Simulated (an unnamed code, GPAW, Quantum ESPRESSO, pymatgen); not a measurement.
## How much do settings and programs move the PBEsol cell of YRh2?

The experiment: a structure determination of YRh2 (Zeitschrift fuer Metallkunde 64 197 1973; from the Crystallography Open Database) gives coordinates of symmetry Fd-3m and, in the standard setting, a = 7.4980 Å; the temperature isn't stated. Of 2 other database entries left by a screen for date, conditions and known doubts (one for each paper, copies merged, outliers from papers on other subjects dropped), 1 agrees within 0.3 % on the edges; their volumes differ by -1.6 to -0.4 %. The calculations give a static lattice, without the thermal and zero-point expansion that the measured cell holds, so a cell somewhat smaller than measured can be the better one. Before PBEsol is judged against this, how far do numerical settings and the program move its result?

Program: the unnamed code. Level of theory: plane-wave DFT, scalar-relativistic, without spin-orbit coupling; levels PBEsol, program as each step says. Results are calculated unless marked as measured.

## 1. Set-up

Symmetry: Fd-3m, No. 227, cubic system. The conventional cell has a = 7.498 Å, b = 7.498 Å, c = 7.498 Å, α = 90.00°, β = 90.00°, γ = 90.00°. Nearest to Y lie 12 Rh at 3.11 Å and 4 Y at 3.25 Å. Rh has 6 Rh at 2.65 Å and 6 Y at 3.11 Å nearest. Farther neighbours are not listed.

Structure file:

```
Y Rh
1.0
     0.00000    3.74900    3.74900
     3.74900    0.00000    3.74900
     3.74900    3.74900    0.00000
Y Rh
2 4
Direct
  0.00000 0.00000 0.00000
  0.25000 0.25000 0.25000
  0.62500 0.62500 0.62500
  0.12500 0.62500 0.62500
  0.62500 0.62500 0.12500
  0.62500 0.12500 0.62500
```

## 2. PBEsol, the base run

The work starts with PBEsol at the base settings of this series. The cutoff is 420 eV.

input.yaml reads:

```yaml
crystal:
  lattice:
    - [0.0, 3.749, 3.749]
    - [3.749, 0.0, 3.749]
    - [3.749, 3.749, 0.0]
  atoms:
    - { symbol: "Y", position: [0.0, 0.0, 0.0] }
    - { symbol: "Y", position: [0.25, 0.25, 0.25] }
    - { symbol: Rh, position: [0.625, 0.625, 0.625] }
    - { symbol: Rh, position: [0.125, 0.625, 0.625] }
    - { symbol: Rh, position: [0.625, 0.625, 0.125] }
    - { symbol: Rh, position: [0.625, 0.125, 0.625] }
kpoints:
  mp_grid: { grid: [8, 8, 8] }
scf:
  occupations: { method: fermi_dirac, width: 0.05 }
hamiltonian:
  xc: pbesol
  pseudopotentials: { kind: paw, paw: { folder: soft_1 }, xc_functional: pbe }
relax:
  f_tol: 0.01
  max_steps: 60
  cell: { stress_tol: 0.02 }
output:
  forces: true
  stress: true
  write_density: true
  write_potential: true
  elf: true
  volumetric_format: npy
```

Run with:

```
$ dft run input.yaml --threads 4 --pin off --max-ram 10240MiB --backend cpu --events-out ev --progress --plain --runs-dir out
```

Numbers of over 12 decimals in the logs are rounded to 6 here.

The log of the run:

```text
Engine: dft, aarch64-unknown-linux-gnu
Pseudopotentials: kind: paw
Pseudopotential: Y, paw, valence charge 11, recommended cutoff 420 eV (normal), soft_1/Y.paw
Pseudopotential: Rh, paw, valence charge 17, recommended cutoff 420 eV (normal), soft_1/Rh.paw
Functional definition: PBEsol
  exchange = pbesol_x
  correlation = pbesol_c
Crystal: 6 atoms, lattice volume = 105.384 Å³
Basis set: ecut = 420 eV, 2085 PW (Γ), exchange–correlation on 72×72×72 points (8 copies of the dense FFT grid, shifted against one another)
Bands: 54, of which v1, the nominal top of the filled ones, is band 45 counted from 1 (44 counted from 0)
Symmetry: 48 space group operations
Space group: Fd-3m (ITA 227), of the structure as read, at distance tolerance 4.7e-5 Å
k-points: 29 of 512
Non-local potential: Y, projectors of the file, l = 0: 3, l = 1: 2, l = 2: 2, l = 3: 1
Non-local potential: Rh, projectors of the file, l = 0: 3, l = 1: 2, l = 2: 2, l = 3: 1
PAW form: soft (Blöchl's): semilocal exchange-correlation on the pseudo side does not see the compensation charge
PAW frozen core: Y, regenerated for the run's functional, and the local potential with it (the file was generated under x = pbe(κ = 0.804, μ = 0.219515), c = pbe(β = 0.066725))
PAW frozen core: Rh, regenerated for the run's functional, and the local potential with it (the file was generated under x = pbe(κ = 0.804, μ = 0.219515), c = pbe(β = 0.066725))
PAW one-centre angular grid: Y, 590 points (default); XC on 64 Gauss nodes
PAW one-centre angular grid: Rh, 590 points (default); XC on 64 Gauss nodes
Initial density: superposition of atomic densities (chi_scale 0.1, normalization cell, long waves kept (reshape's long-wave potential 0.00 eV rms))
Initial wavefunctions: pseudopotential atomic-orbital guess
Functional: x = pbesol(κ = 0.804, μ = 0.123457), c = pbesol(β = 0.046)
SCF iter   1: F=—  HF=-32968.274241 eV  |F-HF|=—  |Δ(HF+E_count)|=         —  Δρ=2.90e-1  dr2=1.95e2  ethr=3.10e-3  ⟨swp⟩=5.2  Hψ=4738  notcnv=0
preconditioner: auto → Kerker (q_TF=auto, 2.657 Å⁻¹)  [metal: Δε(μ)=0.023 eV  Ē_g=9.220 eV  σ=0.050 eV  W_gap=0.11  n_scr=26 (ndim 8)  ℏωp=26.6 eV  f_vac=0.000  D(μ)=6.20/eV (n_scr^D=58)]
SCF iter   2: F=—  HF=-32951.829294 eV  |F-HF|=—  |Δ(HF+E_count)|=    1.64e1  Δρ=9.43e-2  dr2=2.28e1  ethr=3.10e-3  ⟨swp⟩=3.1  Hψ=3729  notcnv=0  defer=1
SCF iter   3: F=—  HF=-32949.872165 eV  |F-HF|=—  |Δ(HF+E_count)|=    1.96e0  Δρ=2.18e-2  dr2=9.31e-1  ethr=3.10e-3  ⟨swp⟩=2.7  Hψ=2675  notcnv=0  defer=9
SCF iter   4: F=—  HF=-32949.714311 eV  |F-HF|=—  |Δ(HF+E_count)|=   1.58e-1  Δρ=6.41e-3  dr2=5.44e-2  ethr=1.03e-3  ⟨swp⟩=2.8  Hψ=2495  notcnv=0  defer=16
SCF iter   5: F=—  HF=-32949.709986 eV  |F-HF|=—  |Δ(HF+E_count)|=   4.32e-3  Δρ=2.06e-3  dr2=7.21e-3  ethr=6.05e-5  ⟨swp⟩=2.7  Hψ=2792  notcnv=0  defer=26
SCF iter   6: F=—  HF=-32949.708907 eV  |F-HF|=—  |Δ(HF+E_count)|=   1.08e-3  Δρ=4.38e-4  dr2=2.13e-4  ethr=8.01e-6  ⟨swp⟩=2.0  Hψ=2110  notcnv=0  defer=26
SCF iter   7: F=—  HF=-32949.708851 eV  |F-HF|=—  |Δ(HF+E_count)|=   5.55e-5  Δρ=8.31e-5  dr2=9.56e-6  ethr=2.37e-7  ⟨swp⟩=2.0  Hψ=2286  notcnv=0  defer=26
SCF iter   8: F=—  HF=-32949.708852 eV  |F-HF|=—  |Δ(HF+E_count)|=   1.01e-7  Δρ=1.17e-5  dr2=1.76e-7  ethr=1.06e-8  ⟨swp⟩=2.1  Hψ=2366  notcnv=0  defer=26
SCF iter   9: F=-32949.708852 eV  HF=-32949.708852 eV  |F-HF|=1.72e-9  |Δ(HF+E_count)|=   4.29e-8  Δρ=2.31e-6  dr2=4.31e-9  ethr=1.11e-10  ⟨swp⟩=7.2  Hψ=8241  notcnv=0
SCF 1 converged in 9 iterations: F = -32949.708852 eV  dr2 = 4.31e-9
  greatest PAW one-centre occupation: 0.999 electrons in one spin orbital (limit 2), on the Rh atom at site 3 (counted from 0), in its partial waves of l = 0
relax step   1: F+E_penalty+E_count = -32949.70885154 eV  Δ(F+E_penalty+E_count) = +0.000e0 eV  max|allowed force component| = 5.011e-18 eV/Å  Δτ_max = 0.0000 Å  P = -3.552 GPa  Ω = 105.384 Å³  (9 SCF iters, dr2 threshold 1.00e-7 eV, accepted)
[...]
relax step   2: F+E_penalty+E_count = -32949.69515903 eV  Δ(F+E_penalty+E_count) = +1.369e-2 eV  max|allowed force component| = 2.390e-17 eV/Å  Δτ_max = 0.0000 Å  P = +4.917 GPa  Ω = 100.401 Å³  energy of the carried Pulay correction = +1.592e-3 eV  (6 SCF iters, dr2 threshold 6.00e-7 eV, rejected (line search))
[...]
relax step   3: F+E_penalty+E_count = -32949.73499249 eV  Δ(F+E_penalty+E_count) = -2.614e-2 eV  max|allowed force component| = 2.159e-17 eV/Å  Δτ_max = 0.0000 Å  P = -0.179 GPa  Ω = 103.235 Å³  energy of the carried Pulay correction = +6.773e-4 eV  (9 SCF iters, accepted)
[...]
relax step   4: F+E_penalty+E_count = -32949.73508791 eV  Δ(F+E_penalty+E_count) = -9.542e-5 eV  max|allowed force component| = 3.065e-17 eV/Å  Δτ_max = 0.0000 Å  P = +0.007 GPa  Ω = 103.124 Å³  energy of the carried Pulay correction = +7.129e-4 eV  (6 SCF iters, dr2 threshold 8.01e-8 eV, accepted)
[...]
relax step   5: F+E_penalty+E_count = -32949.73439748 eV  Δ(F+E_penalty+E_count) = +6.904e-4 eV  max|allowed force component| = 2.139e-17 eV/Å  Δτ_max = 0.0000 Å  P = +0.011 GPa  Ω = 103.124 Å³  stress off target by 1.10e-2 GPa  SCF on the basis re-selected at this cell (its energy is not comparable with the rows above)  (9 SCF iters)
basis re-selected at this cell: Δ(F+E_penalty+E_count) = +6.904e-4 eV, ΔP = +0.004 GPa vs the last step (what re-selecting the basis moved, of the pressure what is left beyond the Pulay correction that the steps carried, after the strain that the cell walked since its last selection, with what the two solves' SCF thresholds leave and, on support functions, any second-order correction that the steps lacked; it is no m [...]
SCF converged after 9 iterations
Free energy (F): -32949.734397 eV
Harris-Foulkes:  -32949.734397 eV  (|F-HF|=7.28e-12)
Internal energy: -32949.713359 eV  (E = F + TS)
E sigma→0 (E₀):  -32949.723878 eV
Entropy (-TS):   -0.021038 eV (-3.506 meV/atom)
Fermi energy:    17.908594 eV
--- Per-component energies (eV) ---
  E_band       = -664.581779
  E_kinetic    = 2793.439821
  E_local      = -8745.992384  (includes V_loc(G=0)·N_el)
  E_nonlocal   = 1259.306063
  E_hartree    = 3349.710561
  E_xc         = -1162.342485
  E_vxc        = -1427.552868  (∫ρ·V_xc dr)
  E_paw        = -19691.117901  (= ΣΔE_a)
  E_vpaw       = -1243.204022  (= ΣTr[D̂ρ^β])
  E_aug_tail   = 0.000488  (compensation charges beyond the density's cutoff)
  E_ewald      = -10754.119871
  E_core_change = 1.402349  (= ΣΔE_core)
  E_smearing   = -0.021038  (= −TS)
  E_closure    = -0.000000  (closes the sum)
  Σ components = -32949.734397   (vs F -32949.734397, Δ=0.00e0)
--- Forces (eV/Å), atoms counted from 1 ---
  atom   1  Y     -0.00000000     0.00000000     0.00000000
  atom   2  Y      0.00000000    -0.00000000    -0.00000000
  atom   3  Rh     0.00000000    -0.00000000     0.00000000
  atom   4  Rh     0.00000000    -0.00000000     0.00000000
  atom   5  Rh     0.00000000    -0.00000000     0.00000000
  atom   6  Rh     0.00000000     0.00000000    -0.00000000
  max |Σ_I F_I| component: 1.39e-17 eV/Å
--- Stress (GPa, compression-positive) ---
        0.010976       0.000000       0.000000
        0.000000       0.010976      -0.000000
        0.000000      -0.000000       0.010976
  P = ⅓ Tr σ = 0.0110 GPa (0.110 kbar)
--- Band table (eV; the first three rows and the last of 29) ---
  k-point 0: bands = [... 41 lower, 17.1870, 17.4150, 17.4150, 18.3665, 18.3665, 18.3665, 19.4014, 19.4014, ... 5 higher]
  k-point 1: bands = [... 41 lower, 17.1588, 17.7238, 17.7238, 18.1730, 18.3353, 18.3353, 19.2314, 19.4013, ... 5 higher]
  k-point 2: bands = [... 41 lower, 17.1505, 17.3675, 17.6185, 17.6185, 18.7995, 18.8124, 18.8124, 19.4011, ... 5 higher]
  k-point 28: bands = [... 41 lower, 16.5073, 16.6885, 16.6885, 17.8031, 17.8031, 18.7908, 18.7908, 20.1280, ... 5 higher]
--- Relaxed structure (4 steps of the walk, 3 accepted, 1 SCFs on fresh bases) ---
  F+E_penalty+E_count = -32949.73439748 eV   max|allowed force component| = 2.139e-17 eV/Å   (the final SCF, on the basis selected at the relaxed cell)
  cell:  # Å, volume = 103.1239 Å³
    - [0, 3.722000, 3.722000]
    - [3.722000, 0, 3.722000]
    - [3.722000, 3.722000, 0]
  atoms:
    - { symbol: Y, position: [0, 0, 0] }
    - { symbol: Y, position: [0.25, 0.25, 0.25] }
    - { symbol: Rh, position: [0.625, 0.625, 0.625] }
    - { symbol: Rh, position: [0.125000, 0.625, 0.625] }
    - { symbol: Rh, position: [0.625, 0.625, 0.125000] }
    - { symbol: Rh, position: [0.625, 0.125000, 0.625] }
```

Elapsed: 13 s, on 4 threads of Arm Neoverse V1, shared host; peak memory 0.46 GiB; 49 s of CPU time.

The PAW files were generated with PBE; the program regenerates their frozen core and local potential for this functional.

Relaxation path:

| step | energy less that of the first step (eV) | largest force component (eV/Å) | pressure (GPa) | volume (Å³) |
| --- | --- | --- | --- | --- |
| 1 | 0.0000 | 0.0000 | -3.55 | 105.38 |
| 2 | 0.0137 | 0.0000 | 4.92 | 100.40 |
| 3 | -0.0261 | 0.0000 | -0.18 | 103.24 |
| 4 | -0.0262 | 0.0000 | 0.01 | 103.12 |
| 5* | -0.0255 | 0.0000 | 0.01 | 103.12 |

Relaxation steps marked * repeat the geometry before them on a plane-wave basis chosen anew for their cell, so energy and pressure can jump there. Relaxation step 2 was tried and not accepted.

The run keeps the 48 symmetry operations that it works with, so distortions that break them were not tested.

| conventional cell, symmetrised | before | after | change |
| --- | --- | --- | --- |
| a (Å) | 7.498 | 7.444 | -0.7 % |
| b (Å) | 7.498 | 7.444 | -0.7 % |
| c (Å) | 7.498 | 7.444 | -0.7 % |
| volume (Å³/atom) | 17.56 | 17.19 | -2.1 % |

Final coordinates:

```xyz
6
Lattice="0.0000 3.7220 3.7220 3.7220 0.0000 3.7220 3.7220 3.7220 0.0000" Properties=species:S:1:pos:R:3 pbc="T T T"
Y     0.0000    0.0000    0.0000
Y     1.8610    1.8610    1.8610
Rh    4.6525    4.6525    4.6525
Rh    4.6525    2.7915    2.7915
Rh    2.7915    2.7915    4.6525
Rh    2.7915    4.6525    2.7915
```

Conventional cell: a = 7.4440 Å (-0.72 %); volume 17.187 Å³ an atom.

PBEsol: volume error -2.1 %.

## 3. PBEsol, cutoff 300 eV

This run takes the base input with another plane-wave cutoff. Stress converges more slowly with the basis than energy does, so cells feel a low cutoff first.

Changes to input.yaml since step 2:

```diff
@@ -26,5 +26,3 @@
   stress: true
-  write_density: true
-  write_potential: true
-  elf: true
-  volumetric_format: npy
+basis:
+  ecutwfc: 300
```

The log of the run:

```text
Warning: basis.ecutwfc = 300 eV is below the records' recommended 420 eV, and the density's cutoff is lower with it unless basis.ecutrho_ratio is high enough to keep the records' density cutoff: compare with a run at a higher cutoff
[...]
Crystal: 6 atoms, lattice volume = 105.384 Å³
[...]
cell:  # Å, volume = 103.4706 Å³
    - [0, 3.726168, 3.726168]
    - [3.726168, 0, 3.726168]
    - [3.726168, 3.726168, 0]
  atoms:
    - { symbol: Y, position: [0, 0, 0] }
    - { symbol: Y, position: [0.25, 0.25, 0.25] }
    - { symbol: Rh, position: [0.625, 0.625, 0.625] }
    - { symbol: Rh, position: [0.125, 0.625, 0.625] }
    - { symbol: Rh, position: [0.625, 0.625, 0.125] }
    - { symbol: Rh, position: [0.625, 0.125, 0.625] }
[key lines of the parts left out:]
SCF converged after 7 iterations
Free energy (F): -32949.214484 eV
Fermi energy:    17.841805 eV
P = ⅓ Tr σ = -0.0019 GPa (-0.019 kbar)
```

Wall time 16 s (4 threads); peak memory 0.39 GiB.

Conventional cell: a = 7.4523 Å (-0.61 %); volume 17.245 Å³ an atom.

PBEsol, cutoff 300 eV: volume error -1.8 %, against -2.1 % for PBEsol; the edges move by 0.11 % at most.

## 4. PBEsol, cutoff 600 eV

This run takes the base input with another plane-wave cutoff. Stress converges more slowly with the basis than energy does, so cells feel a low cutoff first.

Changes to input.yaml since step 3:

```diff
@@ -27,2 +27,2 @@
 basis:
-  ecutwfc: 300
+  ecutwfc: 600
```

The log of the run:

```text
[...]
Crystal: 6 atoms, lattice volume = 105.384 Å³
Basis set: ecut = 600 eV, 3527 PW (Γ), exchange–correlation on 90×90×90 points (8 copies of the dense FFT grid, shifted against one another)
Bands: 54, of which v1, the nominal top of the filled ones, is band 45 counted from 1 (44 counted from 0)
Symmetry: 48 space group operations
[...]
k-points: 29 of 512
[...]
cell:  # Å, volume = 103.1093 Å³
    - [0, 3.721824, 3.721824]
    - [3.721824, 0, 3.721824]
    - [3.721824, 3.721824, 0]
  atoms:
    - { symbol: Y, position: [0, 0, 0] }
    - { symbol: Y, position: [0.25, 0.25, 0.25] }
    - { symbol: Rh, position: [0.625, 0.625, 0.625] }
    - { symbol: Rh, position: [0.125, 0.625, 0.625] }
    - { symbol: Rh, position: [0.625, 0.625, 0.125] }
    - { symbol: Rh, position: [0.625, 0.125, 0.625] }
[key lines of the parts left out:]
SCF converged after 9 iterations
Free energy (F): -32949.741845 eV
Fermi energy:    17.911233 eV
P = ⅓ Tr σ = 0.0078 GPa (0.078 kbar)
```

Run time: 18 s. Hardware: 4 threads; peak memory 0.62 GiB; 68 s of CPU time.

Conventional cell: a = 7.4436 Å (-0.72 %); volume 17.185 Å³ an atom.

PBEsol, cutoff 600 eV: volume error -2.2 %, against -2.1 % for PBEsol; the edges move by 0.00 % at most.

## 5. PBEsol, k-mesh 10×10×10

This run takes the base input with another k-mesh, to see whether the cell has converged in Brillouin-zone sampling.

Changes to input.yaml since step 4:

```diff
@@ -13,3 +13,3 @@
 kpoints:
-  mp_grid: { grid: [8, 8, 8] }
+  mp_grid: { grid: [10, 10, 10] }
 scf:
@@ -26,3 +26 @@
   stress: true
-basis:
-  ecutwfc: 600
```

The log of the run:

```text
[...]
Crystal: 6 atoms, lattice volume = 105.384 Å³
Basis set: ecut = 420 eV, 2085 PW (Γ), exchange–correlation on 72×72×72 points (8 copies of the dense FFT grid, shifted against one another)
Bands: 54, of which v1, the nominal top of the filled ones, is band 45 counted from 1 (44 counted from 0)
Symmetry: 48 space group operations
[...]
k-points: 47 of 1000
[...]
cell:  # Å, volume = 103.1293 Å³
    - [0, 3.722065, 3.722065]
    - [3.722065, 0, 3.722065]
    - [3.722065, 3.722065, 0]
  atoms:
    - { symbol: Y, position: [0, 0, 0] }
    - { symbol: Y, position: [0.250000, 0.250000, 0.250000] }
    - { symbol: Rh, position: [0.625, 0.625, 0.625] }
    - { symbol: Rh, position: [0.125000, 0.625, 0.625] }
    - { symbol: Rh, position: [0.625, 0.625, 0.125000] }
    - { symbol: Rh, position: [0.625, 0.125000, 0.625] }
[key lines of the parts left out:]
SCF converged after 9 iterations
Free energy (F): -32949.731907 eV
Fermi energy:    17.908184 eV
P = ⅓ Tr σ = 0.0110 GPa (0.110 kbar)
```

Elapsed: 18 s, on 4 threads; peak memory 0.52 GiB; 69 s of CPU time.

Conventional cell: a = 7.4441 Å (-0.72 %); volume 17.188 Å³ an atom.

PBEsol, k-mesh 10×10×10: volume error -2.1 %, against -2.1 % for PBEsol; the edges move by 0.00 % at most.

## 6. PBEsol, norm-conserving

Norm-conserving potentials replace PAW as a check on the core treatment; they need a much higher cutoff.

Changes to input.yaml since step 5:

```diff
@@ -13,3 +13,3 @@
 kpoints:
-  mp_grid: { grid: [10, 10, 10] }
+  mp_grid: { grid: [8, 8, 8] }
 scf:
@@ -18,3 +18,3 @@
   xc: pbesol
-  pseudopotentials: { kind: paw, paw: { folder: soft_1 }, xc_functional: pbe }
+  pseudopotentials: { kind: nc }
 relax:
```

The log of the run:

```text
[...]
Crystal: 6 atoms, lattice volume = 105.384 Å³
Basis set: ecut = 1197.300995 eV, 9841 PW (Γ), exchange–correlation on 120×120×120 points (8 copies of the dense FFT grid, shifted against one another)
Bands: 54, of which v1, the nominal top of the filled ones, is band 45 counted from 1 (44 counted from 0)
Symmetry: 48 space group operations
[...]
k-points: 29 of 512
[...]
cell:  # Å, volume = 103.2405 Å³
    - [0, 3.723403, 3.723403]
    - [3.723403, 0, 3.723403]
    - [3.723403, 3.723403, 0]
  atoms:
    - { symbol: Y, position: [0, 0, 0] }
    - { symbol: Y, position: [0.250000, 0.250000, 0.250000] }
    - { symbol: Rh, position: [0.625, 0.625, 0.625] }
    - { symbol: Rh, position: [0.125000, 0.625, 0.625] }
    - { symbol: Rh, position: [0.625, 0.625, 0.125000] }
    - { symbol: Rh, position: [0.625, 0.125000, 0.625] }
[key lines of the parts left out:]
SCF converged after 8 iterations
Free energy (F): -14982.252469 eV
Fermi energy:    18.114373 eV
P = ⅓ Tr σ = -0.0000 GPa (-0.000 kbar)
```

Wall time 65 s (4 threads); peak memory 1 GiB; 4.3 min of CPU time.

Conventional cell: a = 7.4468 Å (-0.68 %); volume 17.207 Å³ an atom.

PBEsol, norm-conserving: volume error -2.0 %, against -2.1 % for PBEsol; the edges move by 0.04 % at most.

[end of part 1 of 2]

[Logs are printed without paths, hosts, clocks, repeated set-up lines and the standing remarks that a program may print on its own settings, such as how far it seeks lower states.]

[Hosts, paths, dates, database ids (printed as entryN), source tags and the programs' standing remarks are cut or masked in the printed files.]

[Quantum ESPRESSO's closing line is left out.]

[This study's Quantum ESPRESSO runs used version 7.5.]
